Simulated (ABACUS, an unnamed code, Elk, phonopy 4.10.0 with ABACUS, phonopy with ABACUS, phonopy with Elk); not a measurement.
# NaI (Fm-3m): frozen phonons in the unit cell

Wanted: relaxed cell and Γ modes of NaI (Fm-3m), from more than one program.

Method: DFT PBE, scalar-relativistic, plane waves, PseudoDojo norm-conserving pseudopotentials (first level), in ABACUS 3.10.1.

### Step 1. The starting structure

It takes space group Fm-3m (No. 225, cubic). The conventional cell has a = 6.473 Å, b = 6.473 Å, c = 6.473 Å, α = 90.00°, β = 90.00°, γ = 90.00°. Nearest to Na lie 6 I at 3.24 Å. Nearest to I lie 6 Na at 3.24 Å. Farther neighbours and most contacts between anions are not listed.

### Step 2. A first look

A cheap run with smearing and empty bands tells whether the crystal has a gap, which sets the smearing width and the k meshes later on.

This step: DFT PBE, scalar-relativistic, plane waves, PAW; PAW set soft_1 (unnamed code).

input.yaml reads:

```yaml
crystal:
  lattice:
    - [-3.2364, 0.0, 3.2364]
    - [0.0, 3.2364, 3.2364]
    - [-3.2364, 3.2364, 0.0]
  atoms:
    - { symbol: Na, position: [0.0, 0.0, 0.0] }
    - { symbol: I, position: [0.5, 0.5, 0.5] }
kpoints:
  mp_grid: { grid: [6, 6, 6] }
hamiltonian:
  xc: pbe
  pseudopotentials: { kind: paw, paw: { folder: soft_1 } }
scf:
  occupations: { method: gaussian, width: 0.1 }
output:
  forces: true
  stress: true
  eigenvalues: true
```

The run is started by

```
dft run input.yaml --threads 2 --pin off --max-ram 5120MiB --backend cpu --events-out ev --progress --plain --runs-dir out
```

Numbers of over 12 decimals in the logs are rounded to 6 here.

The log of the run:

```text
Engine: dft, x86_64-unknown-linux-gnu
Pseudopotentials: kind: paw
Pseudopotential: Na, paw, valence charge 9, recommended cutoff 420 eV (normal), soft_1/Na.paw
Pseudopotential: I, paw, valence charge 17, recommended cutoff 420 eV (normal), soft_1/I.paw
Functional definition: PBE
  parameter kappa = 0.804
  parameter beta = 0.066725
  exchange = pbe_x(kappa = kappa, mu = beta*pi^2/3)
  correlation = pbe_c(beta = beta)
Crystal: 2 atoms, lattice volume = 67.798 Å³
Basis set: ecut = 420 eV, 1363 PW (Γ), exchange–correlation on 64×64×64 points (8 copies of the dense FFT grid, shifted against one another)
Bands: 17, of which v1, the nominal top of the filled ones, is band 13 counted from 1 (12 counted from 0)
Symmetry: 48 space group operations
Space group: Fm-3m (ITA 225), of the structure as read, at distance tolerance 4.1e-5 Å
k-points: 16 of 216
Non-local potential: Na, projectors of the file, l = 0: 3, l = 1: 2, l = 2: 1
[...]
E_aug_tail   = -0.002476  (compensation charges beyond the density's cutoff)
  E_ewald      = -2257.850118
  E_smearing   = -0.000000  (= −TS)
  E_closure    = 0.000000  (closes the sum)
  Σ components = -9001.989053   (vs F -9001.989053, Δ=0.00e0)
--- Forces (eV/Å), atoms counted from 1 ---
  atom   1  Na     0.00000000     0.00000000     0.00000000
  atom   2  I     -0.00000000    -0.00000000    -0.00000000
  max |Σ_I F_I| component: 4.01e-29 eV/Å
--- Stress (GPa, compression-positive) ---
        0.420559      -0.000000       0.000000
        0.000000       0.420559      -0.000000
       -0.000000      -0.000000       0.420559
  P = ⅓ Tr σ = 0.4206 GPa (4.206 kbar)
--- Band table (eV; the first three rows and the last of 16) ---
  k-point 0: bands = [... 9 lower, -7.9670, 3.0505, 3.0505, 3.0505, 6.6941, 11.0118, 11.0118, 11.0118]
  k-point 1: bands = [... 9 lower, -7.8934, 2.3185, 2.9755, 2.9755, 7.5052, 10.5187, 11.2012, 11.2012]
  k-point 2: bands = [... 9 lower, -7.7376, 1.2912, 2.8355, 2.8355, 8.1581, 10.7761, 10.7761, 11.0565]
  k-point 15: bands = [... 9 lower, -7.5714, 1.3837, 1.9477, 2.1647, 8.4144, 9.5658, 11.6333, 11.6923]
[key lines of the parts left out:]
SCF converged after 7 iterations
Free energy (F): -9001.989053 eV
Fermi energy:    4.873801 eV
```

Wall time 0.59 s (2 threads of Intel Xeon Platinum 8375C at 2.90GHz (Ice Lake), shared host); peak memory 0.35 GiB.

Numbers from this step:

```yaml
pressure: 0.4206 GPa
gap_on_the_k_mesh: 3.644 eV
volume_per_atom: 33.90 Å³
```

A gap of 3.6 eV opens on this mesh, so the crystal is taken as an insulator; the start stands at 0.42 GPa.

### Step 3. The level's own cell, ABACUS PBE

A level has its own equilibrium cell, which is sought here; levels that aren't relaxed below take the first one's cell. Plane waves with PseudoDojo NC potentials: the basis doesn't move with the atoms and converges with the cutoff.

This step: DFT PBE, scalar-relativistic, plane waves, PseudoDojo norm-conserving pseudopotentials (ABACUS 3.10.1).

relax.py reads:

```python
import os
import numpy as np
from ase.io import read, write
import re
import subprocess
from ase.calculators.calculator import Calculator, all_changes
from ase.data import atomic_masses, atomic_numbers
from ase.units import Bohr, GPa
from ase.constraints import FixSymmetry
from ase.optimize import BFGS
from ase.filters import FrechetCellFilter

INPUT = """INPUT_PARAMETERS
calculation scf
basis_type pw
dft_functional pbe
ecutwfc 92.0
pseudo_dir ../pseudo
smearing_method gauss
smearing_sigma 0.002
scf_thr 1e-10
scf_nmax 200
mixing_type broyden
mixing_beta 0.5
symmetry 1
cal_force 1
cal_stress 1
"""
KPT = "K_POINTS\n0\nGamma\n6 6 6 0 0 0\n"


class Abacus(Calculator):
    implemented_properties = ['energy', 'free_energy', 'forces', 'stress']

    def calculate(self, atoms=None, properties=None, system_changes=all_changes):
        super().calculate(atoms, properties, system_changes)
        a, d = self.atoms, self.directory
        elements = list(dict.fromkeys(a.symbols))
        stru = 'ATOMIC_SPECIES\n' + ''.join(f'{e} {atomic_masses[atomic_numbers[e]]:.4f} {e}.upf\n' for e in elements)
        stru += f'\nLATTICE_CONSTANT\n{1 / Bohr:.10f}\n\nLATTICE_VECTORS\n' + ''.join('%.10f %.10f %.10f\n' % tuple(v) for v in a.cell)
        stru += '\nATOMIC_POSITIONS\nDirect\n'
        for e in elements:
            x = a.get_scaled_positions(wrap=False)[a.symbols == e]
            stru += f'\n{e}\n0.0\n{len(x)}\n' + ''.join('%.10f %.10f %.10f 1 1 1\n' % tuple(v) for v in x)
        os.makedirs(d, exist_ok=True)
        for name, text in (('INPUT', INPUT), ('KPT', KPT), ('STRU', stru)):
            open(f'{d}/{name}', 'w').write(text)
        subprocess.run('abacus > abacus.out', shell=True, cwd=d, check=True)
        log = open(f'{d}/OUT.ABACUS/running_scf.log').read()
        if 'convergence has not been achieved' in log:
            raise RuntimeError('SCF not converged')
        rows = lambda head, n, k: np.array([l.split()[-3:] for l in log.split(head)[-1].split('\n') if len(l.split()) == k and re.search(r'\d\.\d', l)][:n], float)
        self.results['energy'] = self.results['free_energy'] = float(re.findall(r'!FINAL_ETOT_IS\s+(\S+)', log)[-1])
        self.results['forces'] = rows('TOTAL-FORCE (eV/Angstrom)', len(a), 4)
        if 'TOTAL-STRESS' in log:
            self.results['stress'] = -rows('TOTAL-STRESS (KBAR)', 3, 3).flat[[0, 4, 8, 5, 2, 1]] * 0.1 * GPa


def calculator(label):
    return Abacus(directory=label)

atoms = read('POSCAR')
atoms.set_constraint(FixSymmetry(atoms, symprec=1e-3))
atoms.calc = calculator('relax')
opt = BFGS(FrechetCellFilter(atoms), trajectory='relax.traj')
if not opt.run(fmax=0.002, steps=80):
    raise RuntimeError('relaxation not converged')
print('cell', atoms.cell.cellpar().round(4), 'volume per atom', round(atoms.get_volume() / len(atoms), 4))
```

POSCAR reads:

```
Na I 
 1.0000000000000000
    -3.2364000000000002    0.0000000000000000    3.2364000000000002
     0.0000000000000000    3.2364000000000002    3.2364000000000002
    -3.2364000000000002    3.2364000000000002    0.0000000000000000
 Na  I  
   1   1
Direct
 -0.0000000000000000  0.0000000000000000 -0.0000000000000000
  0.5000000000000000  0.5000000000000000  0.4999999999999999
```

The run is started by

```
OMP_NUM_THREADS=2 python relax.py
```

The log of the run:

```text
Info: Local MPI proc number: 1,OpenMP thread number: 2,Total thread number: 2,Local thread limit: 64
Info: Local MPI proc number: 1,OpenMP thread number: 2,Total thread number: 2,Local thread limit: 64
Info: Local MPI proc number: 1,OpenMP thread number: 2,Total thread number: 2,Local thread limit: 64
Info: Local MPI proc number: 1,OpenMP thread number: 2,Total thread number: 2,Local thread limit: 64
      [clock times left out]
Step          Energy          fmax
BFGS:    0    -1598.564959        0.088986
BFGS:    1    -1598.565292        0.082224
BFGS:    2    -1598.567322        0.003216
BFGS:    3    -1598.567328        0.000458
cell [ 4.6169  4.6169  4.6169 60.     60.     60.    ] volume per atom 34.7933
```

Step by step:

```csv
step,energy less that of the first step (eV),volume (Å³)
1,0.0000,67.80
2,-0.0003,67.93
3,-0.0024,69.52
4,-0.0024,69.59
```

```csv
"conventional cell, symmetrised",before,after,change
a (Å),6.473,6.529,+0.9 %
b (Å),6.473,6.529,+0.9 %
c (Å),6.473,6.529,+0.9 %
volume (Å³/atom),33.90,34.79,+2.6 %
```

Final coordinates:

```xyz
2
Lattice="-3.2646 0.0000 3.2646 0.0000 3.2646 3.2646 -3.2646 3.2646 0.0000" Properties=species:S:1:pos:R:3 pbc="T T T"
Na    0.0000    0.0000    0.0000
I    -3.2646    3.2646    3.2646
```

Numbers from this step:

| Item | Value |
| --- | --- |
| volume per atom | 34.79 Å³ |

The cutoff is raised for this step, since the stress converges more slowly than the forces and a low one would shrink the cell.

### Step 4. Displaced cells, ABACUS PBE (own cell)

At the zone centre all cells move alike, so single atoms of the unit cell are moved, by 0.02 Å along the few directions that symmetry leaves unlike.

forces.py, as its differences from relax.py of step 3:

```diff
@@ -8,5 +8,3 @@
 from ase.units import Bohr, GPa
-from ase.constraints import FixSymmetry
-from ase.optimize import BFGS
-from ase.filters import FrechetCellFilter
+from glob import glob
 
@@ -16,3 +14,3 @@
 dft_functional pbe
-ecutwfc 92.0
+ecutwfc 76.0
 pseudo_dir ../pseudo
@@ -26,3 +24,3 @@
 cal_force 1
-cal_stress 1
+cal_stress 0
 """
@@ -61,8 +59,8 @@
 
-atoms = read('POSCAR')
-atoms.set_constraint(FixSymmetry(atoms, symprec=1e-3))
-atoms.calc = calculator('relax')
-opt = BFGS(FrechetCellFilter(atoms), trajectory='relax.traj')
-if not opt.run(fmax=0.002, steps=80):
-    raise RuntimeError('relaxation not converged')
-print('cell', atoms.cell.cellpar().round(4), 'volume per atom', round(atoms.get_volume() / len(atoms), 4))
+forces = []
+for name in sorted(glob('POSCAR-*')):
+    atoms = read(name, format='vasp')
+    atoms.calc = calculator(name.replace('POSCAR', 'disp'))
+    forces.append(atoms.get_forces())
+    print(name, 'energy', round(atoms.get_potential_energy(), 6), 'eV  largest force', round(float(abs(forces[-1]).max()), 5), 'eV/A', flush=True)
+np.save('forces.npy', np.array(forces))
```

POSCAR reads:

```
Na I 
 1.0000000000000000
    -3.2646130000000002    0.0000000000000000    3.2646129999999993
     0.0000000000000000    3.2646129999999993    3.2646129999999993
    -3.2646130000000002    3.2646129999999989    0.0000000000000000
 Na  I  
   1   1
Direct
 -0.0000000000000000  0.0000000000000000 -0.0000000000000000
  0.5000000000000001  0.5000000000000001  0.4999999999999999
```

displace.py reads:

```python
import phonopy
from phonopy.interface.calculator import read_crystal_structure, write_supercells_with_displacements

cell, info = read_crystal_structure('POSCAR', interface_mode='vasp')
ph = phonopy.Phonopy(cell, supercell_matrix=[1, 1, 1], primitive_matrix='P')
ph.generate_displacements(distance=0.02)
write_supercells_with_displacements('vasp', ph.supercell, ph.supercells_with_displacements)
ph.save('phonopy_disp.yaml')
print(len(ph.supercells_with_displacements), 'displaced supercells of', len(ph.supercell), 'atoms')
```

The run is started by

```
python displace.py
OMP_NUM_THREADS=2 python forces.py
```

The log of the run:

```text
Info: Local MPI proc number: 1,OpenMP thread number: 2,Total thread number: 2,Local thread limit: 64
POSCAR-001 energy -1598.562439 eV  largest force 0.01549 eV/A
Info: Local MPI proc number: 1,OpenMP thread number: 2,Total thread number: 2,Local thread limit: 64
POSCAR-002 energy -1598.562617 eV  largest force 0.01061 eV/A
```

Numbers from this step:

* net force left over, by displaced cell: 0, 0 eV/Å

The largest force components lie between 0.011 and 0.015 eV/Å. Moving one of two atoms equals moving the other the opposite way, so to first order the two forces should match; they don't, which points to a grid ripple or an electronic state that jumps, and the modes from them can't be trusted.

### Step 5. Force constants by phonopy, ABACUS PBE (own cell)

Forces over shifts give the constants, symmetry fills in the rest, and the drift of the forces is removed so that the acoustic modes vanish at Γ.

phonons.py reads:

```python
import numpy as np
import phonopy

ph = phonopy.load('phonopy_disp.yaml', produce_fc=False, is_nac=False)
f = np.load('forces.npy')
ph.forces = f - f.mean(axis=1, keepdims=True)
ph.produce_force_constants()
ph.symmetrize_force_constants()
ph.run_qpoints([[0, 0, 0]])
print('THz', np.round(ph.qpoints.frequencies[0], 3))
ph.set_irreps([0, 0, 0], degeneracy_tolerance=0.05)
ph.show_irreps()
```

The run is started by

```
python phonons.py
```

The log of the run:

```text
THz [-0.    -0.     0.     3.404  3.404  3.404]

-------------------------------
  Irreducible representations
-------------------------------
q-point: [0. 0. 0.]
Point group: m-3m
Point group at q-point: m-3m

Original rotation matrices:

     1         2         3         4         5         6
 --------  --------  --------  --------  --------  --------
  1  0  0  -1  0  0   1  1  1  -1 -1 -1   0  1  0   0 -1  0
  0  1  0   0 -1  0   0  0 -1   0  0  1   1  0  0  -1  0  0
  0  0  1   0  0 -1  -1  0  0   1  0  0  -1 -1 -1   1  1  1

     7         8         9        10        11        12
 --------  --------  --------  --------  --------  --------
  0  0 -1   0  0  1   0  0  1   0  0 -1  -1  0  0   1  0  0
  1  1  1  -1 -1 -1  -1 -1 -1   1  1  1   0 -1  0   0  1  0
  0 -1  0   0  1  0   1  0  0  -1  0  0   1  1  1  -1 -1 -1

    13        14        15        16        17        18
 --------  --------  --------  --------  --------  --------
 -1 -1 -1   1  1  1   0 -1  0   0  1  0   0  0  1   0  0 -1
  0  0  1   0  0 -1  -1  0  0   1  0  0   0  1  0   0 -1  0
  0  1  0   0 -1  0   0  0 -1   0  0  1  -1 -1 -1   1  1  1

    19        20        21        22        23        24
 --------  --------  --------  --------  --------  --------
 -1  0  0   1  0  0  -1 -1 -1   1  1  1   0 -1  0   0  1  0
  0  0 -1   0  0  1   1  0  0  -1  0  0   1  1  1  -1 -1 -1
  0 -1  0   0  1  0   0  0  1   0  0 -1  -1  0  0   1  0  0

    25        26        27        28        29        30
 --------  --------  --------  --------  --------  --------
  1  0  0  -1  0  0   1  1  1  -1 -1 -1   0  1  0   0 -1  0
 -1 -1 -1   1  1  1   0 -1  0   0  1  0   0  0  1   0  0 -1
  0  1  0   0 -1  0   0  0 -1   0  0  1   1  0  0  -1  0  0

    31        32        33        34        35        36
 --------  --------  --------  --------  --------  --------
  0  0 -1   0  0  1  -1 -1 -1   1  1  1   0 -1  0   0  1  0
[...]
37        38        39        40        41        42
 --------  --------  --------  --------  --------  --------
[...]
43        44        45        46        47        48
 --------  --------  --------  --------  --------  --------
[...]
Transformation matrix:

-0.500  0.000 -0.500
 0.000  0.500  0.500
 0.500  0.500  0.000

Rotation matrices after transformation matrix:

     E         i        C4        S4       C4^2       sgh
 --------  --------  --------  --------  --------  --------
[...]
C4        S4       C4^2       sgh       C2        sgd
 --------  --------  --------  --------  --------  --------
[...]
C4^2       sgh       C2        sgd       C3        S6
 --------  --------  --------  --------  --------  --------
[...]
C2        sgd       C3        S6        C4        S4
 --------  --------  --------  --------  --------  --------
[...]
C3        S6        C2        sgd       C3        S6
 --------  --------  --------  --------  --------  --------
[...]
C4        S4        C3        S6        C4        S4
 --------  --------  --------  --------  --------  --------
[...]
0  1  0   0 -1  0   0  0  1   0  0 -1   0  0  1   0  0 -1
  1  0  0  -1  0  0   1  0  0  -1  0  0   0 -1  0   0  1  0

    C3        S6        C2        sgd       C3        S6
 --------  --------  --------  --------  --------  --------
  0 -1  0   0  1  0  -1  0  0   1  0  0   0 -1  0   0  1  0
  0  0  1   0  0 -1   0  0  1   0  0 -1   0  0 -1   0  0  1
 -1  0  0   1  0  0   0  1  0   0 -1  0   1  0  0  -1  0  0

    C2        sgd       C3        S6        C4        S4
 --------  --------  --------  --------  --------  --------
 -1  0  0   1  0  0   0  1  0   0 -1  0   1  0  0  -1  0  0
  0  0 -1   0  0  1   0  0 -1   0  0  1   0  0 -1   0  0  1
  0 -1  0   0  1  0  -1  0  0   1  0  0   0  1  0   0 -1  0

Character table:

  1 (  -0.000): T1u
    ( 3,   0.0) ( 3, 180.0) ( 1,   0.0) ( 1, 180.0) ( 1, 180.0) ( 1,   0.0)
    ( 1,   0.0) ( 1, 180.0) ( 1, 180.0) ( 1,   0.0) ( 1, 180.0) ( 1,   0.0)
    ( 1, 180.0) ( 1,   0.0) ( 1, 180.0) ( 1,   0.0) ( 0,   0.0) ( 0,   0.0)
    ( 1, 180.0) ( 1,   0.0) ( 0,   0.0) ( 0,   0.0) ( 1,   0.0) ( 1, 180.0)
    ( 0,   0.0) ( 0,   0.0) ( 1, 180.0) ( 1,   0.0) ( 0,   0.0) ( 0,   0.0)
    ( 1,   0.0) ( 1, 180.0) ( 0,   0.0) ( 0,   0.0) ( 1,   0.0) ( 1, 180.0)
    ( 0,   0.0) ( 0,   0.0) ( 1, 180.0) ( 1,   0.0) ( 0,   0.0) ( 0,   0.0)
    ( 1, 180.0) ( 1,   0.0) ( 0,   0.0) ( 0,   0.0) ( 1,   0.0) ( 1, 180.0)

  4 (   3.404): T1u
    ( 3,   0.0) ( 3, 180.0) ( 1,   0.0) ( 1, 180.0) ( 1, 180.0) ( 1,   0.0)
    ( 1,   0.0) ( 1, 180.0) ( 1, 180.0) ( 1,   0.0) ( 1, 180.0) ( 1,   0.0)
    ( 1, 180.0) ( 1,   0.0) ( 1, 180.0) ( 1,   0.0) ( 0,   0.0) ( 0,   0.0)
    ( 1, 180.0) ( 1,   0.0) ( 0,   0.0) ( 0,   0.0) ( 1,   0.0) ( 1, 180.0)
    ( 0,   0.0) ( 0,   0.0) ( 1, 180.0) ( 1,   0.0) ( 0,   0.0) ( 0,   0.0)
    ( 1,   0.0) ( 1, 180.0) ( 0,   0.0) ( 0,   0.0) ( 1,   0.0) ( 1, 180.0)
    ( 0,   0.0) ( 0,   0.0) ( 1, 180.0) ( 1,   0.0) ( 0,   0.0) ( 0,   0.0)
    ( 1, 180.0) ( 1,   0.0) ( 0,   0.0) ( 0,   0.0) ( 1,   0.0) ( 1, 180.0)
```

Worked out from the results:

| Quantity | Value |
| --- | --- |
| highest optical zone-centre mode (no LO-TO term) | 113.5 cm⁻¹ |
| lowest optical zone-centre mode | 113.5 cm⁻¹ |

No LO-TO term; unit eigenvectors of the mass-weighted matrix. Modes at Γ, with each element's share of the kinetic energy:

```csv
mode,frequency (cm⁻¹),symmetry,Na %,I %
1,0.0,T1u,15,85
2,0.0,T1u,15,85
3,0.0,T1u,15,85
4,113.5,T1u,85,15
5,113.5,T1u,85,15
6,113.5,T1u,85,15
```

Displacements in mode 5 (113.5 cm⁻¹), the largest set to 1:
```
Na1  0.00  0.00  1.00
I2   0.00  0.00 -0.18
```

The lowest optical mode at Γ lies at 114 cm⁻¹.

### Step 6. Displaced cells, Elk PBE

An all-electron basis needs no pseudopotential; its forces carry a basis error. Each shift is made both ways, which removes forces left at rest.

This step: DFT PBE, all-electron LAPW, scalar-relativistic valence (Elk 11.2.3 (patched)).

forces.py reads:

```python
import os
import numpy as np
from ase.io import read, write
from ase.calculators.elk import ELK, ElkProfile
from glob import glob

def calculator(label):
    return ELK(profile=ElkProfile(command='elk', sppath=os.path.abspath('species') + '/'), directory=label, tasks=[0], xctype=20, ngridk=np.array((6, 6, 6)),
               rgkmax=7.0, gmaxvr=14.0, lmaxo=8, lmaxapw=10, stype=3, swidth=0.00037, epspot=1e-8, epsengy=1e-6, maxscl=200, mixtype=3, nempty=6)

forces = []
for name in sorted(glob('POSCAR-*')):
    atoms = read(name, format='vasp')
    atoms.calc = calculator(name.replace('POSCAR', 'disp'))
    forces.append(atoms.get_forces())
    print(name, 'energy', round(atoms.get_potential_energy(), 6), 'eV  largest force', round(float(abs(forces[-1]).max()), 5), 'eV/A', flush=True)
np.save('forces.npy', np.array(forces))
```

POSCAR is that of step 4.

Edit displace.py of step 4 so:

```diff
@@ -5,3 +5,3 @@
 ph = phonopy.Phonopy(cell, supercell_matrix=[1, 1, 1], primitive_matrix='P')
-ph.generate_displacements(distance=0.02)
+ph.generate_displacements(distance=0.03, is_plusminus=True)
 write_supercells_with_displacements('vasp', ph.supercell, ph.supercells_with_displacements)
```

The run is started by

```
python displace.py
OMP_NUM_THREADS=2 python forces.py
```

The log of the run:

```text
POSCAR-001 energy -198142.219107 eV  largest force 0.01609 eV/A
POSCAR-002 energy -198142.219127 eV  largest force 0.01644 eV/A
POSCAR-003 energy -198142.219127 eV  largest force 0.01644 eV/A
POSCAR-004 energy -198142.219107 eV  largest force 0.01609 eV/A
```

Worked out from the results:

| Quantity | Value |
| --- | --- |
| net force left over, by displaced cell | 0, 0, 0, 0 eV/Å |

The largest force component is 0.016 eV/Å.

(Part 1 of 2 ends here.)

[Host names and launcher messages were left out of these logs when they were recorded.]

[Logs are printed without paths, hosts, clocks, repeated set-up lines and the standing remarks that a program may print on its own settings, such as how far it seeks lower states.]

[Hosts, paths, dates, database ids (printed as entryN), source tags and the programs' standing remarks are cut or masked in the printed files.]
